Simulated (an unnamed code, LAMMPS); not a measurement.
**A ladder of settings on Li+ FSI- in diethyl carbonate and trimethyl phosphate at 300 K (161 atoms)**

One fixed geometry of Li+ FSI- in diethyl carbonate and trimethyl phosphate at 300 K (161 atoms) is solved on a ladder of settings. A setting counts as converged where the r.m.s. difference of forces stays under 1 % of the r.m.s. force.

Calculated with the unnamed code; Kohn-Sham DFT, PBE+D4, PAW (set soft_2), plane waves.

**1. Starting point**

The cell holds 161 atoms: 34 C, 35 O, 77 H, 3 P, 2 N, 4 S, 4 F and 2 Li. Its edges and angles: a = 12.415 Å, b = 12.415 Å, c = 12.415 Å, α = 90.0°, β = 90.0°, γ = 90.0°. 5 diethyl carbonate, 3 trimethyl phosphate, 2 Li+, 2 FSI- placed at random, at 1.2 g/cm³; overlaps pushed apart, then 10 ps at 550 K with Joung-Cheatham ions (J. Phys. Chem. B 112, 9020 (2008)); MMFF94 bonds, angles, torsions, charges and radii (Halgren, J. Comput. Chem. 17, 490 (1996)) in harmonic and 12-6 forms; charges of ions scaled by 0.8. Snapshot after 30 ps at 300 K and fixed volume.

Limits known from the start: The network of contacts between molecules at the start is that of the classical potential that made the cell, and needn't be the one that DFT or experiment would give. The density was typed from a rule of thumb and may lie off the real one at this temperature. Sampling is at Γ alone, for a cell whose shortest periodic width is 12 Å.

**2. Making the structure**

A classical potential makes the cell.

This step: classical MD, Joung-Cheatham ions (J. Phys. Chem. B 112, 9020 (2008)); MMFF94 bonds, angles, torsions, charges and radii (Halgren, J. Comput. Chem. 17, 490 (1996)) in harmonic and 12-6 forms; charges of ions scaled by 0.8 (LAMMPS 22 Jul 2025 - Update 4).

The input, in.lmp:

```
# Li+ FSI- in diethyl carbonate and trimethyl phosphate
units real
atom_style full
boundary p p p
bond_style harmonic
angle_style harmonic
dihedral_style opls
improper_style harmonic
special_bonds lj 0 0 0.5 coul 0 0 0.75
read_data data.lmp
neigh_modify delay 0 every 1 check yes one 4000
comm_modify cutoff 12.0
timestep 0.5
thermo_style custom step time temp pe press density
thermo_modify norm yes
# push overlapping molecules apart
pair_style soft 2.6
pair_coeff * * 0.0
variable a equal ramp(1,60)
fix ad all adapt 1 pair soft a * * v_a
velocity all create 550 116722 mom yes dist gaussian
fix lim all nve/limit 0.03
fix lan all langevin 550 550 50 116723 zero yes
thermo 1000
run 3000 post no
unfix ad
pair_style lj/cut/coul/long 9.0
pair_modify mix arithmetic tail yes
pair_coeff 1 1 0.0678 3.3680   # C
pair_coeff 2 2 0.0763 3.0430   # O
pair_coeff 3 3 0.0678 3.4070   # C
pair_coeff 4 4 0.0763 2.9870   # O
pair_coeff 5 5 0.0216 2.5400   # H
pair_coeff 6 6 0.2596 3.1940   # P
# [... 23 lines left out ...]
compute msd all msd com yes
thermo 7500
fix md all nvt temp 300 300 100
run 30000 post no
print "== T300: mean square displacement over the hold $(c_msd[4]:%.2f) A^2"
unfix md
uncompute msd
write_dump all custom T300.dump id type xs ys zs modify sort id
```

The run is started by

```bash
lmp -in in.lmp -log none -nocite
```

Numbers of over 12 decimals in the logs are rounded to 6 here.

The program printed:

```text
LAMMPS (22 Jul 2025 - Update 4)
Reading data file ...
  orthogonal box = (0 0 0) to (12.41458 12.41458 12.41458)
  161 atoms
  orthogonal box = (0 0 0) to (12.41458 12.41458 12.41458)
  149 bonds
  252 angles
  206 dihedrals
  5 impropers
   Step          Time           Temp          PotEng         Press         Density
         0   0              550            0.39685233     5730.0081      1.2019987
      1000   500            571.42695      1.6839958      10714.72       1.2019987
      2000   1000           517.65505      1.6737936      11240.534      1.2019987
      3000   1500           501.17371      1.622268       18125.668      1.2019987
PPPM initialization ...
  G vector (1/distance) = 0.30381514
  grid = 8 8 8
  estimated relative force accuracy = 2.5141999e-05
   Step          Time           Temp          PotEng         Press         Density
      3000   1500           501.17371     -2.5063519      797.68968      1.2019987
      3100   1550           501.17371     -4.7302325      6074.104       1.2019987
      3200   1600           501.17371     -4.9358941      5834.9301      1.2019987
      3300   1650           501.17371     -5.0443768      7598.64        1.2019987
[... 1 lines left out ...]
  Stopping criterion = max iterations
  Energy initial, next-to-last, final =
     -2.50635191107997  -5.04365327762119  -5.04437684900463
  Force two-norm initial, final = 661.0011 15.998381
  Iterations, force evaluations = 300 581
   Step          Time           Temp          PotEng         Press         Density
         0   0              550           -5.0443768      8154.9858      1.2019987
      1000   500            531.597       -3.6256161      11865.329      1.2019987
      2000   1000           455.20759     -3.7018536      5792.002       1.2019987
   Step          Time           Temp          PotEng         Press         Density
      2000   1000           455.20759     -3.7018536      5792.002       1.2019987
[... 5 lines left out ...]
   Step          Time           Temp          PotEng         Press         Density
[... 4 lines left out ...]
   Step          Time           Temp          PotEng         Press         Density
[... 2 lines left out ...]
     30000   29000          298.32622     -4.3880099      522.45077      1.2019987
     37500   36500          287.30658     -4.4917428      4070.6542      1.2019987
     45000   44000          296.3751      -4.3539324      9742.6042      1.2019987
     47000   46000          315.32795     -4.303719      -2148.9275      1.2019987
== T300: mean square displacement over the hold 9.31 A^2
```

The input also reads data.lmp (atoms, bonds and types; not printed here).

**3. Plane-wave single point**

This run is the reference for what follows, at a cutoff of 420 eV.

The input, input.yaml:

```yaml
crystal:
  lattice:
    - [12.41458, 0.0, 0.0]
    - [0.0, 12.41458, 0.0]
    - [0.0, 0.0, 12.41458]
  atoms:
    - { symbol: C, position: [0.83236, 0.70763, 0.38857] }
    - { symbol: C, position: [0.92567, 0.62655, 0.40621] }
    - { symbol: O, position: [0.99732, 0.67687, 0.47831] }
    - { symbol: C, position: [0.08587, 0.61871, 0.48715] }
    - { symbol: O, position: [0.09785, 0.52369, 0.45746] }
    - { symbol: O, position: [0.15915, 0.68083, 0.53588] }
    - { symbol: C, position: [0.26305, 0.62547, 0.54866] }
    - { symbol: C, position: [0.31362, 0.67027, 0.64157] }
    - { symbol: H, position: [0.78144, 0.71728, 0.46265] }
    - { symbol: H, position: [0.86905, 0.7851, 0.36279] }
    - { symbol: H, position: [0.78235, 0.66565, 0.32686] }
    - { symbol: H, position: [0.88292, 0.56009, 0.45237] }
    - { symbol: H, position: [0.96161, 0.60326, 0.33161] }
    - { symbol: H, position: [0.25484, 0.53886, 0.56797] }
    - { symbol: H, position: [0.31113, 0.63519, 0.47198] }
    - { symbol: H, position: [0.32153, 0.75855, 0.63609] }
    - { symbol: H, position: [0.26283, 0.66154, 0.7088] }
    - { symbol: H, position: [0.39249, 0.6393, 0.66217] }
    - { symbol: C, position: [0.93817, 0.04555, 0.04723] }
    - { symbol: C, position: [0.97631, 0.14884, 0.10814] }
    - { symbol: O, position: [0.96093, 0.13631, 0.22936] }
    - { symbol: C, position: [0.969, 0.23648, 0.28223] }
    - { symbol: O, position: [0.99016, 0.32484, 0.23682] }
    - { symbol: O, position: [0.93137, 0.21729, 0.38843] }
    - { symbol: C, position: [0.9361, 0.30909, 0.45169] }
    - { symbol: C, position: [0.01791, 0.28539, 0.53757] }
    - { symbol: H, position: [0.98503, 0.97762, 0.07138] }
    - { symbol: H, position: [0.85656, 0.03044, 0.06576] }
    - { symbol: H, position: [0.95301, 0.06266, 0.9615] }
    - { symbol: H, position: [0.06498, 0.1605, 0.09811] }
    - { symbol: H, position: [0.92886, 0.21663, 0.0759] }
    - { symbol: H, position: [0.95471, 0.38053, 0.39855] }
    [... 123 atom lines left out ...]
    - { symbol: S, position: [0.50706, 0.34167, 0.59386] }
    - { symbol: O, position: [0.58311, 0.35302, 0.68384] }
    - { symbol: O, position: [0.52656, 0.39644, 0.49308] }
    - { symbol: F, position: [0.40476, 0.40691, 0.64628] }
    - { symbol: Li, position: [0.3028, 0.97093, 0.55008] }
    - { symbol: Li, position: [0.38707, 0.23444, 0.23548] }
kpoints:
  mp_grid: { grid: [1, 1, 1] }
hamiltonian:
  xc: pbe
  dispersion: d4
scf:
  occupations: { method: fermi_dirac, width: 0.05 }
output:
  forces: true
  stress: true
  populations: intrinsic
  dos:
    method: { smearing: { sigma: 0.08 } }
    de: 0.1
    projected: { site_lists: { C: [C], F: [F], H: [H], Li: [Li], "N": ["N"] } }
  eigenvalues: true
  write_density: true
  write_potential: true
  volumetric_format: npy
```

The run is started by

```bash
dft run input.yaml --threads 4 --pin off --max-ram 15872MiB --backend cpu --events-out ev --progress --plain --runs-dir out
```

The program printed:

```text
Engine: dft, aarch64-unknown-linux-gnu
Pseudopotentials: kind: paw
Pseudopotential: C, paw, valence charge 4, recommended cutoff 420 eV (normal), C.paw
Pseudopotential: O, paw, valence charge 6, recommended cutoff 420 eV (normal), O.paw
Pseudopotential: H, paw, valence charge 1, recommended cutoff 420 eV (normal), H.paw
Pseudopotential: P, paw, valence charge 5, recommended cutoff 420 eV (normal), P.paw
Pseudopotential: N, paw, valence charge 5, recommended cutoff 420 eV (normal), N.paw
Pseudopotential: S, paw, valence charge 6, recommended cutoff 420 eV (normal), S.paw
Pseudopotential: F, paw, valence charge 7, recommended cutoff 420 eV (normal), F.paw
Pseudopotential: Li, paw, valence charge 3, recommended cutoff 420 eV (normal), Li.paw
[... 5 lines on functional and potentials left out ...]
Crystal: 161 atoms, lattice volume = 1913.357 Å³
Basis set: ecut = 420 eV, 37529 PW (Γ), exchange–correlation on 180×180×180 points (8 copies of the dense FFT grid, shifted against one another)
Bands: 414, of which v1, the nominal top of the filled ones, is band 253 counted from 1 (252 counted from 0)
Symmetry: 1 space group operations
Space group: P1 (ITA 1), of the structure as read, at distance tolerance 1.2e-4 Å
k-points: 1
[... 17 lines on functional and potentials left out ...]
Initial density: superposition of atomic densities (neutral atoms: chi_scale 0, normalization atom), corrected by the library's trained network
Initial wavefunctions: pseudopotential atomic-orbital guess
Functional: x = pbe(κ = 0.804, μ = 0.219515), c = pbe(β = 0.066725)
SCF iter   1: F=—  HF=-39903.056319 eV  |F-HF|=—  |Δ(HF+E_count)|=         —  Δρ=4.93e-3  dr2=7.66e-1  ethr=1.77e-3  ⟨swp⟩=7.0  Hψ=2046  notcnv=0  defer=118
preconditioner: auto → Resta (q_TF=auto, 2.186 Å⁻¹)  ε∞=2.4  [insulator: Δε(μ)=5.144 eV  Ē_g=16.007 eV  σ=0.050 eV  W_gap=1.00  n_scr=340 (ndim 8)  ℏωp=18.7 eV  f_vac=0.300  D(μ)=0.00/eV (n_scr^D=0)  ε∞_Penn≈2.4]
SCF iter   2: F=—  HF=-39902.836354 eV  |F-HF|=—  |Δ(HF+E_count)|=   2.20e-1  Δρ=2.39e-3  dr2=1.89e-1  ethr=1.51e-4  ⟨swp⟩=2.0  Hψ=630  notcnv=0  defer=155
SCF iter   3: F=—  HF=-39902.808936 eV  |F-HF|=—  |Δ(HF+E_count)|=   2.74e-2  Δρ=1.72e-3  dr2=6.80e-2  ethr=3.73e-5  ⟨swp⟩=7.0  Hψ=493  notcnv=0  defer=155
SCF iter   4: F=—  HF=-39902.791985 eV  |F-HF|=—  |Δ(HF+E_count)|=   1.70e-2  Δρ=6.24e-4  dr2=9.81e-3  ethr=1.34e-5  ⟨swp⟩=3.0  Hψ=726  notcnv=0  defer=153
SCF iter   5: F=—  HF=-39902.789869 eV  |F-HF|=—  |Δ(HF+E_count)|=   2.12e-3  Δρ=3.74e-4  dr2=2.72e-3  ethr=1.94e-6  ⟨swp⟩=3.0  Hψ=533  notcnv=0  defer=153
SCF iter   6: F=—  HF=-39902.789275 eV  |F-HF|=—  |Δ(HF+E_count)|=   5.94e-4  Δρ=1.16e-4  dr2=2.51e-4  ethr=5.37e-7  ⟨swp⟩=2.0  Hψ=499  notcnv=0  defer=153
SCF iter   7: F=—  HF=-39902.789324 eV  |F-HF|=—  |Δ(HF+E_count)|=   4.94e-5  Δρ=5.06e-5  dr2=4.71e-5  ethr=4.96e-8  ⟨swp⟩=2.0  Hψ=497  notcnv=0  defer=153
SCF iter   8: F=—  HF=-39902.792514 eV  |F-HF|=—  |Δ(HF+E_count)|=   3.19e-3  Δρ=1.90e-5  dr2=6.50e-6  ethr=9.32e-9  ⟨swp⟩=2.0  Hψ=667  notcnv=0  defer=153
SCF iter   9: F=—  HF=-39902.792514 eV  |F-HF|=—  |Δ(HF+E_count)|=   7.21e-8  Δρ=6.78e-6  dr2=9.34e-7  ethr=1.28e-9  ⟨swp⟩=3.0  Hψ=509  notcnv=0  defer=153
SCF iter  10: F=—  HF=-39902.792514 eV  |F-HF|=—  |Δ(HF+E_count)|=   6.36e-9  Δρ=3.72e-6  dr2=2.60e-7  ethr=1.85e-10  ⟨swp⟩=3.0  Hψ=539  notcnv=0  defer=153
SCF iter  11: F=-39902.792514 eV  HF=-39902.792514 eV  |F-HF|=8.59e-9  |Δ(HF+E_count)|=   4.19e-8  Δρ=1.02e-6  dr2=2.12e-8  ethr=1.98e-11  ⟨swp⟩=23.0  Hψ=4204  notcnv=0
SCF 1 converged in 11 iterations: F = -39902.792514 eV  dr2 = 2.12e-8
  greatest PAW one-centre occupation: 1.000 electrons in one spin orbital (limit 2), on the Li atom at site 160 (counted from 0), in its partial waves of l = 0
WARN: The input density's exchange-correlation potential varies sharply where the density is thin. Do not read a vacuum level from v_tot or v_xc, or from such a field of the output density. On a cell that repeats whose density bears no net charge and no dipole along the vacuum's axis use v_es (v_loc + v_h of the components); [...]
SCF converged after 11 iterations
Free energy (F): -39902.792514 eV
Harris-Foulkes:  -39902.792514 eV  (|F-HF|=8.59e-9)
Internal energy: -39902.792514 eV  (E = F + TS)
E sigma→0 (E₀):  -39902.792514 eV
Fermi energy:    1.183019 eV
--- Per-component energies (eV) ---
  E_band       = -4564.605277
  E_kinetic    = 12167.726646
  E_local      = -49771.505669  (includes V_loc(G=0)·N_el)
  E_nonlocal   = 3252.765181
  E_hartree    = 19518.472921
  E_xc         = -5940.051815
  E_vxc        = -7328.302721  (∫ρ·V_xc dr)
  E_paw        = -14173.735399  (= ΣΔE_a)
  E_vpaw       = -1922.220103  (= ΣTr[D̂ρ^β])
  E_aug_tail   = -0.011552  (compensation charges beyond the density's cutoff)
  E_ewald      = -4948.235535
  E_disp       = -8.217292  (pairwise vdW)
  E_smearing   = -0.000000  (= −TS)
  E_closure    = -0.000000  (closes the sum)
  Σ components = -39902.792514   (vs F -39902.792514, Δ=0.00e0)
--- Forces (eV/Å), atoms counted from 1 ---
  atom   1  C      0.32872298    -0.69487415    -0.12702619
  atom   2  C     -3.82383120     0.37328021     1.73558015
  atom   3  O      0.24555891     0.11819829    -0.19969579
  atom   4  C      1.00484935    -1.62078665     0.09479644
  atom   5  O     -0.19065909     1.82403247     0.39646794
  atom   6  O      0.86605715    -1.05418231     0.10504771
  atom   7  C     -0.13841249    -1.16346099    -1.82345437
  atom   8  C      1.39400110     2.71554013     1.15273266
  atom   9  H      0.62213689     0.07321639    -0.61791130
  atom  10  H     -0.66675071    -0.28777834    -0.13319490
  atom  11  H      0.05043582     0.84668779     0.09273417
  atom  12  H      0.98354500     0.06584125    -0.93943816
  atom  13  H      0.55884290    -0.40873120    -0.54283849
  atom  14  H     -0.53660480     0.15183270    -0.78938336
[...]
atom 160  Li     0.13771674     0.17176815    -0.30314057
  atom 161  Li     0.10533345     0.03595397    -0.35419448
  max |Σ_I F_I| component: 8.67e-5 eV/Å
--- Stress (GPa, compression-positive) ---
        2.084533       0.064364       1.810655
        0.064364       0.381074      -0.052233
        1.810655      -0.052232       0.790049
  P = ⅓ Tr σ = 1.0852 GPa (10.852 kbar)
--- Band table (eV) ---
  k-point 0: bands = ["-44.4085", "-44.1364", "-26.8185", "-26.3400", [... 398 levels ...], "10.4510", "10.4575", "10.4697", "10.5501", "10.5813", "10.6203", "10.6381", "10.6715", "10.7218", "10.7557", "10.7762", "10.7960"]
--- intrinsic populations: 161 sites ---
  site symbol       q [e]
     0      C      4.5133
     1      C      4.1015
     2      O      6.3073
[...]
160     Li      2.2414
  spilling = 0.000000 (of n_electrons = 506.000000)
```

Elapsed: 44 s, on 4 threads of Arm Neoverse V2, shared host; peak memory 2.7 GiB.

Reading the cycles: dr2 is the Hartree energy of the density residual (eV), the measure of convergence; HF is the Harris–Foulkes estimate of the energy, which meets the free energy F at convergence.

The program notes that the exchange-correlation potential is rough where the density is thin.

The run gave:

* free energy: -39902.7925 eV
* free energy per atom: -247.8434 eV/atom
* SCF cycles: 11
* pressure: 1.085 GPa
* r.m.s. force component: 1.046 eV/Å
* longest force: 4.901 eV/Å
* Fermi energy: 1.183 eV
* gap (highest filled to lowest empty level): 5.123 eV

The r.m.s. force component of 1.0 eV/Å and the pressure of 1.1 GPa set the scale for the differences below.

**4. Own harder PAW set (1050 eV)**

The potentials are swapped, which tests an error that a higher cutoff doesn't remove. Both sets freeze the same number of core electrons. Besides, the cutoff goes from 420 to 1050 eV.

This step: Kohn-Sham DFT, PBE+D4, PAW (dft set), plane waves (unnamed code).

input.yaml, the sections that differ from step 3:

```yaml
hamiltonian:
  xc: pbe
  dispersion: d4
  pseudopotentials: { kind: paw, source: dft }
output:
  forces: true
  stress: true
  populations: intrinsic
  dos:
    method: { smearing: { sigma: 0.15 } }
    de: 0.1
    projected: { site_lists: { C: [C], F: [F], H: [H], Li: [Li], "N": ["N"] } }
  eigenvalues: true
# crystal, kpoints, scf: as in step 3
```

The program printed:

```text
[...]
Crystal: 161 atoms, lattice volume = 1913.357 Å³
Basis set: ecut = 1050 eV, 147829 PW (Γ), exchange–correlation on 300×300×300 points (8 copies of the dense FFT grid, shifted against one another)
Bands: 414, of which v1, the nominal top of the filled ones, is band 253 counted from 1 (252 counted from 0)
Symmetry: 1 space group operations
[...]
k-points: 1
[...]
SCF iter   1: F=—  HF=-40043.000465 eV  |F-HF|=—  |Δ(HF+E_count)|=         —  Δρ=1.67e-1  dr2=8.72e2  ethr=3.10e-3  ⟨swp⟩=6.0  Hψ=2165  notcnv=0  defer=85
[...]
SCF iter  18: F=—  HF=-39903.102120 eV  |F-HF|=—  |Δ(HF+E_count)|=   2.70e-8  Δρ=4.58e-6  dr2=2.37e-7  ethr=1.54e-10  ⟨swp⟩=2.0  Hψ=498  notcnv=0  defer=155
SCF iter  19: F=-39903.102120 eV  HF=-39903.102120 eV  |F-HF|=2.78e-8  |Δ(HF+E_count)|=   2.39e-8  Δρ=2.10e-6  dr2=4.84e-8  ethr=1.98e-11  ⟨swp⟩=26.0  Hψ=4652  notcnv=0
SCF 1 converged in 19 iterations: F = -39903.102120 eV  dr2 = 4.84e-8
[...]
SCF converged after 19 iterations
Free energy (F): -39903.102120 eV
[...]
Internal energy: -39903.102120 eV  (E = F + TS)
E sigma→0 (E₀):  -39903.102120 eV
Fermi energy:    1.181888 eV
[...]
Σ components = -39903.102120   (vs F -39903.102120, Δ=0.00e0)
--- Forces (eV/Å), atoms counted from 1 ---
  atom   1  C      0.32631337    -0.69240172    -0.12796954
  atom   2  C     -3.83936780     0.35955102     1.71243378
  atom   3  O      0.25455218     0.13336569    -0.18513164
  atom   4  C      1.00992050    -1.65632140     0.08574627
[...]
atom 161  Li     0.10581675     0.03384236    -0.35374337
  max |Σ_I F_I| component: 1.40e-4 eV/Å
--- Stress (GPa, compression-positive) ---
        2.078448       0.069598       1.825271
        0.069598       0.372366      -0.039934
        1.825270      -0.039934       0.804453
  P = ⅓ Tr σ = 1.0851 GPa (10.851 kbar)
--- Band table (eV) ---
[...]
--- intrinsic populations: 161 sites ---
  site symbol       q [e]
     0      C      4.4966
     1      C      4.0837
     2      O      6.3217
[...]
160     Li      2.2415
  spilling = 0.000000 (of n_electrons = 506.000000)
```

The job ended after 3.5 min (4 threads; peak memory 10 GiB; 14 min of CPU time).

Keys that differ from the reference: hamiltonian.pseudopotentials.kind = "paw" and hamiltonian.pseudopotentials.source = "dft".

Forces differ from the reference by 9.1 meV/Å r.m.s., 0.87 % of their size; the gap by +0.0083 eV. It took 3.5 min and 19 cycles; the reference's time can't be set against it, since the two runs asked for unlike analyses.

[end of part 1 of 4]

[Logs are printed without paths, hosts, clocks, repeated set-up lines and the standing remarks that a program may print on its own settings, such as how far it seeks lower states.]

[Hosts, paths, dates, database ids (printed as entryN), source tags and the programs' standing remarks are cut or masked in the printed files.]

[The MMFF94 radii named for the starting cell were scaled by 0.96; in molecules described by MMFF94, hydrogen bound to N, O or S took a small fixed 12-6 site in their place.]
